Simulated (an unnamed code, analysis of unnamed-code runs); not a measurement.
**Migration in MgIn2S4 (Fd-3m): H transfer from S to S, charge +1**

Wanted: path and barrier of a jump of H in MgIn2S4 (Fd-3m) at charge +1. The case: H transfer from S to S, in a cell of 56 host atoms with 1 H put in.

Method: plane-wave PAW DFT, PBEsol; nudged elastic band between two relaxed defect structures at fixed charge in a uniform background, in the unnamed code.

Report form: the programs' logs are mostly left out.

## 1. Set-up

The cell holds 57 atoms: 8 Mg, 16 In, 32 S and 1 H. Cell: a = 10.758 Å, b = 10.758 Å, c = 10.758 Å, α = 90.0°, β = 90.0°, γ = 90.0°. It derives from MgIn2S4 (space group Fd-3m). Nearest the centre at fractional (0.750, 0.750, 0.368): H57 at 0.44 Å, S32 at 1.79 Å, S52 at 1.79 Å, In20 at 1.90 Å, In24 at 1.90 Å, S36 at 3.10 Å, S48 at 3.10 Å, In16 at 3.23 Å. The cell carries charge +1.

The cell's shortest repeat is 10.8 Å.

## 2. Relaxation of the start point, charge +1

The ends come first: from an unrelaxed start the top is counted from too high an energy, and the barrier comes out too low. Small random displacements break the symmetry of the ideal sites, so that the defect can distort if it gains by it. The charge of +1 is set by the electron count, and a uniform background keeps the cell neutral.

The input, qp1_c56k1.start/input.yaml:

```yaml
crystal:
  lattice:
    - [10.75817517, 0.0, 0.0]
    - [0.0, 10.75817517, 0.0]
    - [0.0, 0.0, 10.75817517]
  atoms:
    - { symbol: Mg, position: [0.0, 0.0, 0.5] }
    - { symbol: Mg, position: [0.0, 0.5, 0.0] }
    - { symbol: Mg, position: [0.5, 0.0, 0.0] }
    - { symbol: Mg, position: [0.5, 0.5, 0.5] }
    - { symbol: Mg, position: [0.25, 0.25, 0.75] }
    - { symbol: Mg, position: [0.25, 0.75, 0.25] }
    - { symbol: Mg, position: [0.75, 0.25, 0.25] }
    - { symbol: Mg, position: [0.75, 0.75, 0.75] }
[... 45 atom lines left out ...]
    - { symbol: S, position: [0.11769291, 0.88230709, 0.11769291] }
    - { symbol: S, position: [0.61769291, 0.38230709, 0.11769291] }
    - { symbol: S, position: [0.61769291, 0.88230709, 0.61769291] }
    - { symbol: H, position: [0.721116, 0.721116, 0.367884] }
total_charge: 1
basis:
  ecutwfc: 420
  xc_grid: 2
hamiltonian:
  xc: pbesol
kpoints:
  mp_grid: { grid: [1, 1, 1] }
scf:
  occupations: { method: fixed }
  max_iter: 100
output:
  forces: true
relax:
  f_tol: 0.02
  max_steps: 70
  random_displacement: { amplitude: 0.03, seed: 6850 }
```

Launch:

```sh
dft run input.yaml --threads 32 --pin off --max-ram 84787MiB --backend cuda --events-out ev --progress --plain --runs-dir out --max-vram 78GiB
```

Run time: 8.1 s. Hardware: 1 × NVIDIA GB200 with 32 threads of Arm Neoverse V2, shared host; peak memory 1.2 GiB.

Step by step:

```csv
step,energy less that of the first step (eV),largest force component (eV/Å)
1,0.0000,2.6124
2,-1.0148,0.5074
3,-1.2918,0.4118
4,-1.4188,0.6306
5,-1.5225,0.3819
6,-1.5905,0.2586
7,-1.6432,0.1218
8,-1.6842,0.2699
9,-1.7357,0.3930
10,-1.8012,0.4614
11,-1.8253,0.3932
12,-1.8165,0.1576
13,-1.8368,0.1594
14,-1.8291,0.1932
15,-1.8408,0.0186
```

Relaxation steps 12, 14 were tried and not accepted.

The atoms that moved most (Å, from the sites as typed, ahead of the random displacement):

```csv
atom,dx,dy,dz,length
H57,-0.323,-0.849,1.434,1.698
In12,0.077,0.044,-0.338,0.349
S52,-0.066,-0.016,0.260,0.269
In20,0.214,0.017,-0.113,0.243
Mg4,-0.162,-0.113,0.091,0.217
S40,-0.007,-0.004,-0.212,0.212
S38,0.121,-0.002,-0.032,0.125
Mg8,0.061,0.075,-0.052,0.110
```

Neighbours of H57 at the end:

```csv
atom,distance (Å)
S52,1.373
S28,2.380
In20,2.645
Mg4,2.760
Mg8,2.983
S56,3.004
In24,3.012
S47,3.342
S32,3.363
```

Numbers from this step:

```yaml
free_energy: -132088.0263 eV
r_m_s_move_of_the_farther_half_of_the_atoms: 0.04694 Å
largest_move_from_the_ideal_geometry_of_this_structure_a_common_shift_of_the_far_atoms_taken_out: 1.724 Å
```

The relaxation gained 1.841 eV and ended with a largest force component of 0.019 eV/Å.

## 3. Relaxation of the end point, charge +1

The end point is relaxed in the same cell and settings, so that the two energies compare. Atoms more than 3.2 Å from the middle of the hop start where the first relaxation left them, the nearer ones on or close to their ideal places, with small random displacements.

The input, qp1_c56k1.end/input.yaml:

```yaml
crystal:
  lattice:
    - [10.75817517, 0.0, 0.0]
    - [0.0, 10.75817517, 0.0]
    - [0.0, 0.0, 10.75817517]
  atoms:
    - { symbol: Mg, position: [-0.00110614, -0.00112778, 0.50074226] }
    - { symbol: Mg, position: [0.00039571, 0.497197, 4.77e-06] }
[... 9 atom lines left out ...]
    - { symbol: In, position: [0.63209662, 0.62816835, 0.09630857] }
[... 3 atom lines left out ...]
    - { symbol: In, position: [0.87637495, 0.87998475, 0.12640113] }
[... 3 atom lines left out ...]
    - { symbol: In, position: [0.875, 0.625, 0.375] }
[... 3 atom lines left out ...]
    - { symbol: In, position: [0.625, 0.875, 0.375] }
[... 3 atom lines left out ...]
    - { symbol: S, position: [0.88258626, 0.6195554, 0.61244937] }
[... 3 atom lines left out ...]
    - { symbol: S, position: [0.86769291, 0.86769291, 0.36769291] }
[... 3 atom lines left out ...]
    - { symbol: S, position: [0.86769291, 0.63230709, 0.13230709] }
[... 11 atom lines left out ...]
    - { symbol: S, position: [0.63230709, 0.86769291, 0.13230709] }
[... 3 atom lines left out ...]
    - { symbol: S, position: [0.63230709, 0.63230709, 0.36769291] }
[... 3 atom lines left out ...]
    - { symbol: S, position: [0.61728584, 0.88512367, 0.61797327] }
    - { symbol: H, position: [0.778884, 0.778884, 0.367884] }
total_charge: 1
basis:
  ecutwfc: 420
  xc_grid: 2
hamiltonian:
  xc: pbesol
kpoints:
  mp_grid: { grid: [1, 1, 1] }
scf:
  occupations: { method: fixed }
  max_iter: 100
output:
  forces: true
relax:
  f_tol: 0.02
  max_steps: 70
  random_displacement: { amplitude: 0.01, seed: 6850 }
```

The job ended after 6.6 s (1 × NVIDIA GB200 with 32 threads; peak memory 1.2 GiB).

Step by step:

```csv
step,energy less that of the first step (eV),largest force component (eV/Å)
1,0.0000,2.6515
2,-1.0293,0.6248
3,-1.3927,0.4817
4,-1.5489,0.6756
5,-1.6543,0.4366
6,-1.7232,0.3340
7,-1.7802,0.2049
8,-1.8316,0.3504
9,-1.8947,0.4934
10,-1.9442,0.3572
11,-1.9056,0.4428
12,-1.9620,0.1022
13,-1.9620,0.1292
14,-1.9663,0.0539
15,-1.9669,0.0277
16,-1.9671,0.0118
```

Relaxation step 11 was tried and not accepted.

The atoms that moved most (Å, from the sites as typed, ahead of the random displacement):

```csv
atom,dx,dy,dz,length
H57,0.219,1.019,1.181,1.575
In24,-0.344,-0.045,-0.146,0.377
In12,-0.063,-0.106,0.280,0.306
In16,-0.091,-0.066,-0.248,0.272
Mg4,0.187,0.133,-0.134,0.265
S32,0.194,0.016,0.167,0.257
Mg1,0.198,0.117,0.098,0.250
S42,-0.216,0.004,-0.030,0.218
```

Neighbours of H57 at the end:

```csv
atom,distance (Å)
S32,1.379
S56,2.375
In24,2.548
Mg1,2.787
In20,3.064
Mg8,3.238
S28,3.284
S52,3.326
S35,3.328
S39,3.377
```

Numbers from this step:

| Item | Value |
| --- | --- |
| free energy | -132088.0249 eV |
| r.m.s. move of the farther half of the atoms | 0.04196 Å |
| largest move from the ideal geometry of this structure, a common shift of the far atoms taken out | 1.594 Å |

The relaxation gained 1.967 eV and ended with a largest force component of 0.012 eV/Å. The end lies 0.001 eV above the start.

## 4. Nudged elastic band, charge +1

3 movable images are laid between the ends on a pair-potential path, which keeps atoms from colliding in the first guess. Each image feels the true force across the path and a spring force along it. The highest image is set to climb to the top of the path.

This step: plane-wave PAW DFT, PBEsol; nudged elastic band between two relaxed defect structures at fixed charge in a uniform background.

The input, qp1_c56k1.neb/input.yaml:

```yaml
crystal:
  lattice:
    - [10.75817517, 0.0, 0.0]
    - [0.0, 10.75817517, 0.0]
    - [0.0, 0.0, 10.75817517]
  atoms:
    - { symbol: Mg, position: [-0.00113704, -0.00019953, 0.49789071] }
    - { symbol: Mg, position: [0.00036481, 0.49812525, -0.00284678] }
    - { symbol: Mg, position: [0.49978309, -0.00020418, -0.00077974] }
    - { symbol: Mg, position: [0.48486664, 0.48954532, 0.50826906] }
    - { symbol: Mg, position: [0.24936485, 0.25119256, 0.74803804] }
    - { symbol: Mg, position: [0.25465707, 0.75368533, 0.24419236] }
    - { symbol: Mg, position: [0.75097667, 0.25436321, 0.24637569] }
    - { symbol: Mg, position: [0.75562581, 0.75697783, 0.74501241] }
    - { symbol: In, position: [0.12649987, 0.1272078, 0.12222361] }
    - { symbol: In, position: [0.12510703, 0.62670872, 0.62484407] }
    - { symbol: In, position: [0.6253496, 0.12617338, 0.62303788] }
    - { symbol: In, position: [0.63206572, 0.62909661, 0.09345701] }
    - { symbol: In, position: [0.37608874, 0.37648367, 0.12213099] }
    - { symbol: In, position: [0.37385123, 0.87818513, 0.62456109] }
    - { symbol: In, position: [0.87530324, 0.37669864, 0.62229483] }
    - { symbol: In, position: [0.87634405, 0.880913, 0.12354958] }
    - { symbol: In, position: [0.37423764, 0.12495995, 0.37284072] }
    - { symbol: In, position: [0.37121325, 0.62612727, 0.87360966] }
    - { symbol: In, position: [0.87597036, 0.12764625, 0.87194012] }
    - { symbol: In, position: [0.89486969, 0.62654703, 0.3643698] }
    - { symbol: In, position: [0.12495723, 0.3723404, 0.37336537] }
    - { symbol: In, position: [0.12516836, 0.87728963, 0.87351319] }
    - { symbol: In, position: [0.62378711, 0.37146714, 0.87162794] }
    - { symbol: In, position: [0.62316718, 0.88220532, 0.37378222] }
    - { symbol: S, position: [0.38266013, 0.11953772, 0.61529823] }
    - { symbol: S, position: [0.39192938, 0.61971284, 0.11690955] }
    - { symbol: S, position: [0.88319248, 0.12107467, 0.11516338] }
    - { symbol: S, position: [0.88255536, 0.62048365, 0.60959782] }
    - { symbol: S, position: [0.36552971, 0.36517951, 0.36369815] }
    - { symbol: S, position: [0.36734018, 0.8679675, 0.8665103] }
    - { symbol: S, position: [0.86598123, 0.36947623, 0.86395988] }
    - { symbol: S, position: [0.86465114, 0.86395365, 0.3653584] }
    - { symbol: S, position: [0.36913385, 0.13429371, 0.130481] }
    - { symbol: S, position: [0.36422488, 0.63513738, 0.6332393] }
    - { symbol: S, position: [0.86763108, 0.13450476, 0.62919395] }
    - { symbol: S, position: [0.86708215, 0.63509785, 0.12795865] }
    - { symbol: S, position: [0.11762535, 0.11921145, 0.88056196] }
    - { symbol: S, position: [0.1288883, 0.61752827, 0.37919401] }
    - { symbol: S, position: [0.61850414, 0.12157261, 0.3783839] }
    - { symbol: S, position: [0.61699095, 0.61733159, 0.86245696] }
    - { symbol: S, position: [0.38248639, 0.38441648, 0.88079018] }
    - { symbol: S, position: [0.38334496, 0.88432832, 0.38139915] }
    - { symbol: S, position: [0.88302816, 0.3879948, 0.37932278] }
    - { symbol: S, position: [0.88306504, 0.88563628, 0.88216613] }
    - { symbol: S, position: [0.13384341, 0.36949444, 0.13092335] }
    - { symbol: S, position: [0.13157034, 0.86848677, 0.63108846] }
    - { symbol: S, position: [0.63232391, 0.36599889, 0.63056138] }
    - { symbol: S, position: [0.6329241, 0.86359039, 0.13316052] }
    - { symbol: S, position: [0.13100404, 0.13128774, 0.36472205] }
    - { symbol: S, position: [0.13022224, 0.63430018, 0.86793902] }
    - { symbol: S, position: [0.63317502, 0.13136632, 0.86729326] }
    - { symbol: S, position: [0.62616436, 0.63083323, 0.39170792] }
    - { symbol: S, position: [0.11703913, 0.38487938, 0.61536214] }
    - { symbol: S, position: [0.11776468, 0.88455031, 0.11579051] }
    - { symbol: S, position: [0.6194783, 0.39067525, 0.11518619] }
    - { symbol: S, position: [0.61725494, 0.88605192, 0.61512171] }
    - { symbol: H, position: [0.69101112, 0.64216429, 0.50099552] }
total_charge: 1
basis:
  ecutwfc: 420
  xc_grid: 2
hamiltonian:
  xc: pbesol
kpoints:
  mp_grid: { grid: [1, 1, 1] }
scf:
  occupations: { method: fixed }
  max_iter: 100
output:
  forces: true
neb:
  images: 3
  f_tol: 0.04
  climbing: true
  initial_path: idpp
  max_iterations: 45
  order_check: false
  final_atoms:
    - { symbol: Mg, position: [0.01661556, 0.01143378, 0.50925521] }
    - { symbol: Mg, position: [-0.00075777, 0.5019431, -0.00118137] }
[... 9 atom lines left out ...]
    - { symbol: In, position: [0.62556362, 0.61999233, 0.12173893] }
[... 3 atom lines left out ...]
    - { symbol: In, position: [0.86729492, 0.87548843, 0.10281628] }
[... 3 atom lines left out ...]
    - { symbol: In, position: [0.87701643, 0.62140864, 0.37457491] }
[... 3 atom lines left out ...]
    - { symbol: In, position: [0.59235909, 0.87245186, 0.36082575] }
[... 3 atom lines left out ...]
    - { symbol: S, position: [0.883203, 0.61654887, 0.6152194] }
[... 3 atom lines left out ...]
    - { symbol: S, position: [0.88510867, 0.87082952, 0.38262622] }
[... 3 atom lines left out ...]
    - { symbol: S, position: [0.86738097, 0.63836701, 0.13348948] }
[... 11 atom lines left out ...]
    - { symbol: S, position: [0.63054553, 0.86643499, 0.12761118] }
[... 3 atom lines left out ...]
    - { symbol: S, position: [0.63486857, 0.63847977, 0.36449126] }
[... 3 atom lines left out ...]
    - { symbol: S, position: [0.61888535, 0.88082614, 0.60516251] }
    - { symbol: H, position: [0.79864093, 0.87525618, 0.47709743] }
```

It took 10 s on 1 × NVIDIA GB200 with 32 threads; peak memory 1.8 GiB.

Images along the path:

```csv
image,path (Å),energy (eV),"H57: x, y, z (Å)"
0,0.000,0.0000,"7.434, 6.909, 5.390"
1,1.066,0.2475,"7.668, 7.373, 4.649"
2,2.131,0.7692,"8.067, 8.080, 4.213"
3,3.123,0.2852,"8.476, 8.722, 4.606"
4,4.115,0.0014,"8.592, 9.416, 5.133"
```

Numbers from this step:

```
free energy      : -132087.2571 eV
barrier forward  : 0.7692 eV
barrier backward : 0.7679 eV
end less start   : 0.001361 eV
hop length       : 2.774 Å
```

Track of the atom that was set to move:

```csv
image,x (Å),y (Å),z (Å),nearest neighbour,distance (Å)
0,7.434,6.909,5.39,S,1.373
1,7.668,7.373,4.649,S,1.37
2,8.067,8.08,4.213,S,1.666
3,8.476,8.722,4.606,S,1.371
4,8.592,9.416,5.133,S,1.379
```

The band met its tolerance of 0.04 eV/Å after 14 iterations, with image 2 on top (the start counts as 0). H57, which moves farthest between the ends, has 1 S at 1.37 Å nearest at the start and 2 S at 1.67 Å at the top. In at least one step between neighbouring images a covalent bond changes partner or an atom goes far. The images sample such a step coarsely, so the top may lie higher.

## 5. Outcome

| Quantity | Value |
| --- | --- |
| barrier forward | 0.77 eV (in doubt, see below) |
| barrier backward | 0.77 eV |
| end less start | 0.00 eV |
| hop length | 2.77 Å |
| band iterations, as the log counts them | 14 |

**Reading.** The top of the band lies 0.77 eV above the start and 0.77 eV above the end. In at least one step between neighbouring images a covalent bond changes partner or an atom goes far. The images sample such a step coarsely, so the top may lie higher. For hydrogen, zero-point energy and tunnelling change the rate much, so no rate follows from this barrier alone. The order of the top as a saddle was not checked for all atoms, so a bent path could be lower. No image-charge correction is applied; it largely cancels along a path if the charge stays localised alike. Limits: sampling at the zone centre alone can move energies of charged and open-shell states by tenths of an eV or more in cells of this size; spin–orbit coupling, which can matter with heavy atoms, is left out.

[Logs are printed without paths, hosts, clocks, repeated set-up lines and the standing remarks that a program may print on its own settings, such as how far it seeks lower states.]

[Hosts, paths, dates, database ids (printed as entryN), source tags and the programs' standing remarks are cut or masked in the printed files.]
